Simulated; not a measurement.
# La2O3 (P-3m1): the host for defect calculations, part 3 of 3

Aim: the runs on the perfect crystal La2O3 (P-3m1) that a defect calculation needs first.

Plane-wave PAW DFT, PBE; single point of the host's primitive cell on a dense mesh; PAW set soft_1 (the session's first sound run).

So far: Starting point; Primitive cell on a dense mesh; Self-consistent run; Defect free supercell relaxed from its symmetric sites.

## (5) Defect free supercell relaxed from displaced atoms

This step: plane-wave PAW DFT, PBE; relaxation of the defect-free supercell from random displacements, a test of the host's stability; PAW set soft_1.

pristine.rattled/input.yaml reads:

```yaml
crystal:
  lattice:
    - [11.8217180469, -8.68e-08, 0.0]
    - [-5.9108589483, 10.2379081884, 0.0]
    - [0.0, 0.0, 12.3757190073]
  atoms:
    - { symbol: La, position: [0.2222222222, 0.1111111111, 0.376314606] }
    - { symbol: La, position: [0.1111111111, 0.2222222222, 0.123685394] }
    - { symbol: O, position: [0.2222222222, 0.1111111111, 0.1773438636] }
    - { symbol: O, position: [0.1111111111, 0.2222222222, 0.3226561364] }
    - { symbol: O, position: [0.0, 0.0, 0.0] }
    - { symbol: La, position: [0.2222222222, 0.1111111111, 0.876314606] }
    - { symbol: La, position: [0.1111111111, 0.2222222222, 0.623685394] }
    - { symbol: O, position: [0.2222222222, 0.1111111111, 0.6773438636] }
    - { symbol: O, position: [0.1111111111, 0.2222222222, 0.8226561364] }
    - { symbol: O, position: [0.0, 0.0, 0.5] }
    - { symbol: La, position: [0.2222222222, 0.4444444444, 0.376314606] }
    - { symbol: La, position: [0.1111111111, 0.5555555556, 0.123685394] }
    - { symbol: O, position: [0.2222222222, 0.4444444444, 0.1773438636] }
    - { symbol: O, position: [0.1111111111, 0.5555555556, 0.3226561364] }
    - { symbol: O, position: [0.0, 0.3333333333, 0.0] }
    - { symbol: La, position: [0.2222222222, 0.4444444444, 0.876314606] }
    - { symbol: La, position: [0.1111111111, 0.5555555556, 0.623685394] }
    - { symbol: O, position: [0.2222222222, 0.4444444444, 0.6773438636] }
    - { symbol: O, position: [0.1111111111, 0.5555555556, 0.8226561364] }
    - { symbol: O, position: [0.0, 0.3333333333, 0.5] }
    - { symbol: La, position: [0.2222222222, 0.7777777778, 0.376314606] }
    - { symbol: La, position: [0.1111111111, 0.8888888889, 0.123685394] }
    - { symbol: O, position: [0.2222222222, 0.7777777778, 0.1773438636] }
    - { symbol: O, position: [0.1111111111, 0.8888888889, 0.3226561364] }
    - { symbol: O, position: [0.0, 0.6666666667, 0.0] }
    - { symbol: La, position: [0.2222222222, 0.7777777778, 0.876314606] }
    - { symbol: La, position: [0.1111111111, 0.8888888889, 0.623685394] }
    - { symbol: O, position: [0.2222222222, 0.7777777778, 0.6773438636] }
    - { symbol: O, position: [0.1111111111, 0.8888888889, 0.8226561364] }
    - { symbol: O, position: [0.0, 0.6666666667, 0.5] }
    - { symbol: La, position: [0.5555555556, 0.1111111111, 0.376314606] }
    - { symbol: La, position: [0.4444444444, 0.2222222222, 0.123685394] }
    - { symbol: O, position: [0.5555555556, 0.1111111111, 0.1773438636] }
    - { symbol: O, position: [0.4444444444, 0.2222222222, 0.3226561364] }
    - { symbol: O, position: [0.3333333333, 0.0, 0.0] }
    - { symbol: La, position: [0.5555555556, 0.1111111111, 0.876314606] }
    - { symbol: La, position: [0.4444444444, 0.2222222222, 0.623685394] }
    - { symbol: O, position: [0.5555555556, 0.1111111111, 0.6773438636] }
    - { symbol: O, position: [0.4444444444, 0.2222222222, 0.8226561364] }
    - { symbol: O, position: [0.3333333333, 0.0, 0.5] }
    - { symbol: La, position: [0.5555555556, 0.4444444444, 0.376314606] }
    - { symbol: La, position: [0.4444444444, 0.5555555556, 0.123685394] }
    - { symbol: O, position: [0.5555555556, 0.4444444444, 0.1773438636] }
    - { symbol: O, position: [0.4444444444, 0.5555555556, 0.3226561364] }
    - { symbol: O, position: [0.3333333333, 0.3333333333, 0.0] }
    - { symbol: La, position: [0.5555555556, 0.4444444444, 0.876314606] }
    - { symbol: La, position: [0.4444444444, 0.5555555556, 0.623685394] }
    - { symbol: O, position: [0.5555555556, 0.4444444444, 0.6773438636] }
    - { symbol: O, position: [0.4444444444, 0.5555555556, 0.8226561364] }
    - { symbol: O, position: [0.3333333333, 0.3333333333, 0.5] }
    - { symbol: La, position: [0.5555555556, 0.7777777778, 0.376314606] }
    - { symbol: La, position: [0.4444444444, 0.8888888889, 0.123685394] }
    - { symbol: O, position: [0.5555555556, 0.7777777778, 0.1773438636] }
    - { symbol: O, position: [0.4444444444, 0.8888888889, 0.3226561364] }
    - { symbol: O, position: [0.3333333333, 0.6666666667, 0.0] }
    - { symbol: La, position: [0.5555555556, 0.7777777778, 0.876314606] }
    - { symbol: La, position: [0.4444444444, 0.8888888889, 0.623685394] }
    - { symbol: O, position: [0.5555555556, 0.7777777778, 0.6773438636] }
    - { symbol: O, position: [0.4444444444, 0.8888888889, 0.8226561364] }
    - { symbol: O, position: [0.3333333333, 0.6666666667, 0.5] }
    - { symbol: La, position: [0.8888888889, 0.1111111111, 0.376314606] }
    - { symbol: La, position: [0.7777777778, 0.2222222222, 0.123685394] }
    - { symbol: O, position: [0.8888888889, 0.1111111111, 0.1773438636] }
    - { symbol: O, position: [0.7777777778, 0.2222222222, 0.3226561364] }
    - { symbol: O, position: [0.6666666667, 0.0, 0.0] }
    - { symbol: La, position: [0.8888888889, 0.1111111111, 0.876314606] }
    - { symbol: La, position: [0.7777777778, 0.2222222222, 0.623685394] }
    - { symbol: O, position: [0.8888888889, 0.1111111111, 0.6773438636] }
    - { symbol: O, position: [0.7777777778, 0.2222222222, 0.8226561364] }
    - { symbol: O, position: [0.6666666667, 0.0, 0.5] }
    - { symbol: La, position: [0.8888888889, 0.4444444444, 0.376314606] }
    - { symbol: La, position: [0.7777777778, 0.5555555556, 0.123685394] }
    - { symbol: O, position: [0.8888888889, 0.4444444444, 0.1773438636] }
    - { symbol: O, position: [0.7777777778, 0.5555555556, 0.3226561364] }
    - { symbol: O, position: [0.6666666667, 0.3333333333, 0.0] }
    - { symbol: La, position: [0.8888888889, 0.4444444444, 0.876314606] }
    - { symbol: La, position: [0.7777777778, 0.5555555556, 0.623685394] }
    - { symbol: O, position: [0.8888888889, 0.4444444444, 0.6773438636] }
    - { symbol: O, position: [0.7777777778, 0.5555555556, 0.8226561364] }
    - { symbol: O, position: [0.6666666667, 0.3333333333, 0.5] }
    - { symbol: La, position: [0.8888888889, 0.7777777778, 0.376314606] }
    - { symbol: La, position: [0.7777777778, 0.8888888889, 0.123685394] }
    - { symbol: O, position: [0.8888888889, 0.7777777778, 0.1773438636] }
    - { symbol: O, position: [0.7777777778, 0.8888888889, 0.3226561364] }
    - { symbol: O, position: [0.6666666667, 0.6666666667, 0.0] }
    - { symbol: La, position: [0.8888888889, 0.7777777778, 0.876314606] }
    - { symbol: La, position: [0.7777777778, 0.8888888889, 0.623685394] }
    - { symbol: O, position: [0.8888888889, 0.7777777778, 0.6773438636] }
    - { symbol: O, position: [0.7777777778, 0.8888888889, 0.8226561364] }
    - { symbol: O, position: [0.6666666667, 0.6666666667, 0.5] }
basis:
  ecutwfc: 420
  xc_grid: 2
hamiltonian:
  xc: pbe
  pseudopotentials: { kind: paw, paw: { folder: soft_1 } }
kpoints:
  mp_grid: { grid: [1, 1, 1] }
scf:
  occupations: { method: fermi_dirac, width: 0.01 }
  max_iter: 80
output:
  forces: true
relax:
  f_tol: 0.01
  max_steps: 120
  random_displacement: { amplitude: 0.08, seed: 3666 }
checkpoint:
  write: "../pristine.rattled.run"
  compress: false
  write_wavefunctions: false
  write_every: 100000
```

Command:

```console
$ dft run input.yaml --threads 4 --pin off --max-ram 7536MiB --backend cpu --events-out ev --progress --plain --runs-dir out
```

Numbers of over 12 decimals in the logs are rounded to 6 here.

The log of the run:

```text
[...]
Crystal: 90 atoms, lattice volume = 1497.829 Å³
Basis set: ecut = 420 eV, 29333 PW (Γ), exchange–correlation on 160×160×180 points (8 copies of the dense FFT grid, shifted against one another)
Bands: 450, of which v1, the nominal top of the filled ones, is band 360 counted from 1 (359 counted from 0)
Symmetry: 1 space group operations
k-points: 1
[...]
SCF iter   1: F=—  HF=-255829.704282 eV  |F-HF|=—  |Δ(HF+E_count)|=         —  Δρ=6.24e-2  dr2=5.61e1  ethr=3.10e-3  ⟨swp⟩=5.0  Hψ=1900  notcnv=0
[...]
SCF iter  11: F=-255822.484102 eV  HF=-255822.484102 eV  |F-HF|=4.94e-8  |Δ(HF+E_count)|=   4.36e-6  Δρ=9.47e-6  dr2=1.49e-6  ethr=3.47e-10  ⟨swp⟩=3.0  Hψ=1558  notcnv=0
SCF 1 converged in 11 iterations: F = -255822.484102 eV  dr2 = 1.49e-6
[...]
relax step   1: F+E_penalty+E_count = -255822.48410245 eV  Δ(F+E_penalty+E_count) = +0.000e0 eV  max|allowed force component| = 1.612e0 eV/Å  Δτ_max = 0.0000 Å  (11 SCF iters, dr2 threshold 2.50e-6 eV, accepted)
[...]
relax step   2: F+E_penalty+E_count = -255821.86129384 eV  Δ(F+E_penalty+E_count) = +6.228e-1 eV  max|allowed force component| = 2.568e0 eV/Å  Δτ_max = 0.1948 Å  (8 SCF iters, dr2 threshold 1.00e-4 eV, rejected (line search))
relax step   3: F+E_penalty+E_count = -255824.98114192 eV  Δ(F+E_penalty+E_count) = -2.497e0 eV  max|allowed force component| = 2.514e-2 eV/Å  Δτ_max = 0.0923 Å  (11 SCF iters, accepted)
SCF iter   1: F=—  HF=-255824.983939 eV  |F-HF|=—  |Δ(HF+E_count)|=         —  Δρ=8.41e-4  dr2=6.22e-3  ethr=2.66e-5  ⟨swp⟩=3.0  Hψ=823  notcnv=0  defer=82
[...]
SCF iter   7: F=-255824.983799 eV  HF=-255824.983799 eV  |F-HF|=5.61e-8  |Δ(HF+E_count)|=   4.63e-7  Δρ=1.88e-6  dr2=4.66e-8  ethr=1.39e-11  ⟨swp⟩=3.0  Hψ=1826  notcnv=0
SCF 4 converged in 7 iterations: F = -255824.983799 eV  dr2 = 4.66e-8
relax step   4: F+E_penalty+E_count = -255824.98379911 eV  Δ(F+E_penalty+E_count) = -2.657e-3 eV  max|allowed force component| = 1.798e-3 eV/Å  Δτ_max = 0.0247 Å  (7 SCF iters, accepted)
SCF converged after 7 iterations
Free energy (F): -255824.983799 eV
[...]
Internal energy: -255824.983799 eV  (E = F + TS)
E sigma→0 (E₀):  -255824.983799 eV
Fermi energy:    11.303491 eV
[...]
--- Forces (eV/Å), atoms counted from 1 ---
  atom   1  La    -0.00011452    -0.00047403     0.00048430
  atom   2  La    -0.00019155    -0.00011721    -0.00043030
  atom   3  O      0.00051173    -0.00042726     0.00099205
  atom   4  O     -0.00002669     0.00044398     0.00000885
  atom   5  O      0.00041071    -0.00081010     0.00013077
  atom   6  La    -0.00008298     0.00027380     0.00020583
  atom   7  La    -0.00017147    -0.00009489    -0.00100877
  atom   8  O      0.00021442     0.00039123    -0.00053075
  atom   9  O      0.00065631    -0.00005031    -0.00014836
  atom  10  O     -0.00023631     0.00028571     0.00058468
  atom  11  La     0.00037107     0.00044565     0.00081248
  atom  12  La    -0.00022515     0.00008052     0.00008891
  atom  13  O     -0.00019068    -0.00013598    -0.00068692
  atom  14  O     -0.00005006     0.00039945    -0.00113940
  atom  15  O      0.00031930    -0.00086004     0.00016055
  atom  16  La    -0.00004701     0.00063148     0.00037468
  atom  17  La    -0.00051082     0.00014734    -0.00048763
  atom  18  O     -0.00028968     0.00074459     0.00047048
  atom  19  O     -0.00036046     0.00025905     0.00122811
  atom  20  O      0.00067124     0.00108753    -0.00019468
  atom  21  La     0.00037684     0.00048838     0.00026366
  atom  22  La    -0.00041580    -0.00014735    -0.00040083
  atom  23  O      0.00021976    -0.00006356    -0.00032491
  atom  24  O      0.00036062    -0.00064008     0.00079560
  atom  25  O     -0.00130804     0.00179801    -0.00059896
  atom  26  La     0.00003531     0.00033822     0.00095387
  atom  27  La    -0.00011622    -0.00015110    -0.00039775
  atom  28  O     -0.00001785    -0.00010318     0.00060146
  atom  29  O     -0.00009091     0.00024662    -0.00124263
  atom  30  O      0.00039207    -0.00096421     0.00076561
  atom  31  La     0.00037046    -0.00013678     0.00043725
  atom  32  La    -0.00055601    -0.00004917    -0.00033814
  atom  33  O      0.00018504     0.00031544    -0.00032025
  atom  34  O     -0.00020712    -0.00024799     0.00059750
  atom  35  O     -0.00041483     0.00076241    -0.00050496
  atom  36  La    -0.00010035     0.00051291     0.00066479
  atom  37  La    -0.00000595     0.00037556    -0.00085235
  atom  38  O      0.00009951     0.00023973     0.00014744
  atom  39  O     -0.00003694    -0.00063450    -0.00102194
  atom  40  O      0.00100099    -0.00115721     0.00065415
[...]
atom  79  O      0.00039129    -0.00012662    -0.00094082
  atom  80  O      0.00046040    -0.00031658     0.00132741
  atom  81  La    -0.00041064    -0.00024415     0.00031964
  atom  82  La    -0.00015161    -0.00064014    -0.00035253
  atom  83  O      0.00005068    -0.00028775     0.00100046
  atom  84  O     -0.00005248    -0.00011623     0.00005366
  atom  85  O      0.00165570     0.00004460     0.00047789
  atom  86  La     0.00026977    -0.00037314     0.00030967
  atom  87  La     0.00041552    -0.00027402    -0.00083979
  atom  88  O      0.00085936     0.00003485    -0.00092495
  atom  89  O      0.00031867    -0.00028163     0.00019791
  atom  90  O     -0.00116847     0.00023323    -0.00004747
  max |Σ_I F_I| component: 1.24e-5 eV/Å
--- Relaxed structure (4 steps of the walk, 3 accepted, 0 SCFs on fresh bases) ---
  F+E_penalty+E_count = -255824.98379911 eV   max|allowed force component| = 1.798e-3 eV/Å
  atoms:
    - { symbol: La, position: [0.222098, 0.110978, 0.375666] }
    - { symbol: La, position: [0.110942, 0.222106, 0.123162] }
    - { symbol: O, position: [0.222065, 0.110994, 0.176466] }
    - { symbol: O, position: [0.110935, 0.222055, 0.322251] }
    - { symbol: O, position: [-0.000211, -7.31201165584214e-5, -0.000634] }
    - { symbol: La, position: [0.221997, 0.110944, 0.875741] }
    - { symbol: La, position: [0.110914, 0.222019, 0.623170] }
    - { symbol: O, position: [0.222015, 0.110925, 0.676733] }
    - { symbol: O, position: [0.110915, 0.222072, 0.822280] }
    - { symbol: O, position: [-0.000148, -0.000209, 0.499476] }
    - { symbol: La, position: [0.222039, 0.444275, 0.375703] }
    - { symbol: La, position: [0.110894, 0.555395, 0.123187] }
    - { symbol: O, position: [0.222048, 0.444315, 0.176668] }
    - { symbol: O, position: [0.110913, 0.555387, 0.322398] }
    - { symbol: O, position: [-0.000136, 0.333336, -0.000599] }
    - { symbol: La, position: [0.222035, 0.444280, 0.875680] }
    - { symbol: La, position: [0.110973, 0.555398, 0.623119] }
    - { symbol: O, position: [0.222026, 0.444233, 0.676523] }
    - { symbol: O, position: [0.110959, 0.555395, 0.822107] }
    - { symbol: O, position: [-0.000278, 0.333021, 0.499443] }
    - { symbol: La, position: [0.221985, 0.777638, 0.375723] }
    - { symbol: La, position: [0.110979, 0.888742, 0.123134] }
    - { symbol: O, position: [0.222023, 0.777603, 0.176685] }
    - { symbol: O, position: [0.110937, 0.888782, 0.322143] }
    - { symbol: O, position: [-9.969277692184475e-5, 0.666270, -0.000519] }
    - { symbol: La, position: [0.222066, 0.777581, 0.875672] }
    - { symbol: La, position: [0.110894, 0.888742, 0.623189] }
    - { symbol: O, position: [0.222050, 0.777647, 0.676517] }
    - { symbol: O, position: [0.110915, 0.888692, 0.822383] }
    - { symbol: O, position: [-0.000214, 0.666722, 0.499372] }
    - { symbol: La, position: [0.555344, 0.110987, 0.375718] }
    - { symbol: La, position: [0.444333, 0.222093, 0.123129] }
    - { symbol: O, position: [0.555346, 0.110922, 0.176658] }
    - { symbol: O, position: [0.444284, 0.222098, 0.322146] }
    - { symbol: O, position: [0.333205, -0.000295, -0.000513] }
    - { symbol: La, position: [0.555379, 0.110922, 0.875678] }
    - { symbol: La, position: [0.444205, 0.222064, 0.623200] }
    - { symbol: O, position: [0.555360, 0.110964, 0.676545] }
    - { symbol: O, position: [0.444265, 0.222078, 0.822381] }
    - { symbol: O, position: [0.333066, 1.1383589632571778e-5, 0.499361] }
    - { symbol: La, position: [0.555446, 0.444277, 0.375692] }
    - { symbol: La, position: [0.444265, 0.555405, 0.123183] }
    - { symbol: O, position: [0.555407, 0.444325, 0.176548] }
    - { symbol: O, position: [0.444289, 0.555393, 0.322330] }
    - { symbol: O, position: [0.333159, 0.333366, -0.000595] }
    - { symbol: La, position: [0.555336, 0.444347, 0.875709] }
    - { symbol: La, position: [0.444256, 0.555392, 0.623131] }
    - { symbol: O, position: [0.555381, 0.444288, 0.676639] }
    - { symbol: O, position: [0.444223, 0.555407, 0.822171] }
    - { symbol: O, position: [0.333164, 0.333008, 0.499468] }
    - { symbol: La, position: [0.555382, 0.777631, 0.375702] }
    - { symbol: La, position: [0.444215, 0.888730, 0.123195] }
    - { symbol: O, position: [0.555354, 0.777638, 0.176638] }
    - { symbol: O, position: [0.444241, 0.888722, 0.322372] }
    - { symbol: O, position: [0.333101, 0.666544, -0.000604] }
    - { symbol: La, position: [0.555365, 0.777601, 0.875690] }
    - { symbol: La, position: [0.444294, 0.888718, 0.623144] }
    - { symbol: O, position: [0.555390, 0.777607, 0.676555] }
    - { symbol: O, position: [0.444281, 0.888731, 0.822173] }
    - { symbol: O, position: [0.333192, 0.666474, 0.499493] }
    - { symbol: La, position: [0.888709, 0.110968, 0.375689] }
    - { symbol: La, position: [0.777546, 0.222076, 0.123168] }
    - { symbol: O, position: [0.888712, 0.110985, 0.176573] }
    - { symbol: O, position: [0.777564, 0.222032, 0.322294] }
    - { symbol: O, position: [0.666457, -0.000114, -0.000581] }
    - { symbol: La, position: [0.888695, 0.110958, 0.875711] }
    - { symbol: La, position: [0.777623, 0.222056, 0.623155] }
    - { symbol: O, position: [0.888709, 0.110947, 0.676636] }
    - { symbol: O, position: [0.777594, 0.222087, 0.822221] }
    - { symbol: O, position: [0.666560, -0.000181, 0.499479] }
    - { symbol: La, position: [0.888650, 0.444260, 0.375730] }
    - { symbol: La, position: [0.777630, 0.555337, 0.123136] }
    - { symbol: O, position: [0.888705, 0.444257, 0.176708] }
    - { symbol: O, position: [0.777630, 0.555427, 0.322173] }
    - { symbol: O, position: [0.666560, 0.333117, -0.000418] }
    - { symbol: La, position: [0.888776, 0.444316, 0.875661] }
    - { symbol: La, position: [0.777591, 0.555474, 0.623199] }
    - { symbol: O, position: [0.888708, 0.444320, 0.676494] }
    - { symbol: O, position: [0.777593, 0.555410, 0.822356] }
    - { symbol: O, position: [0.666413, 0.333235, 0.499285] }
    - { symbol: La, position: [0.888741, 0.777623, 0.375653] }
    - { symbol: La, position: [0.777581, 0.888762, 0.123160] }
    - { symbol: O, position: [0.888709, 0.777622, 0.176438] }
    - { symbol: O, position: [0.777611, 0.888735, 0.322235] }
    - { symbol: O, position: [0.666288, 0.666522, -0.000664] }
    - { symbol: La, position: [0.888673, 0.777658, 0.875735] }
    - { symbol: La, position: [0.777606, 0.888746, 0.623159] }
    - { symbol: O, position: [0.888700, 0.777644, 0.676735] }
    - { symbol: O, position: [0.777577, 0.888752, 0.822274] }
    - { symbol: O, position: [0.666645, 0.666496, 0.499466] }
```

Run time: 76 s. Hardware: 4 threads of Arm Neoverse V2, shared host; peak memory 2.4 GiB; 4.9 min of CPU time.

Step by step:

| step | energy less that of the first step (eV) | largest force component (eV/Å) |
| --- | --- | --- |
| 1 | 0.0000 | 1.6116 |
| 2 | 0.6228 | 2.5681 |
| 3 | -2.4970 | 0.0251 |
| 4 | -2.4997 | 0.0018 |

Relaxation step 2 was tried and not accepted.

The relaxation ends 28 meV an atom lower than the displaced start, with a largest force component of 0.0018 eV/Å.

## (6) What came out

```
supercell relaxed in its symmetry less the displaced and relaxed one : 0.000 eV
energy an atom at the zone centre alone less that on the dense mesh  : 0.000 eV
```

In words: Step 5: The energy fell by 2.500 eV from the randomly displaced start; the atoms end within 0.005 Å of the sites as typed, once the mean shift is taken out. The displaced cell ends within 0.01 eV of the symmetric one relaxed in its symmetry, so no lower structure shows in this supercell. All at zero temperature.

[Logs are printed without paths, hosts, clocks, repeated set-up lines and the standing remarks that a program may print on its own settings, such as how far it seeks lower states.]

[Hosts, paths, dates, database ids (printed as entryN), source tags and the programs' standing remarks are cut or masked in the printed files.]

[Runs of the host that timed out are not shown.]

[For some hosts the program warned that the k-mesh of the response run may be too coarse for force constants and the static dielectric constant; such warnings are not always shown.]
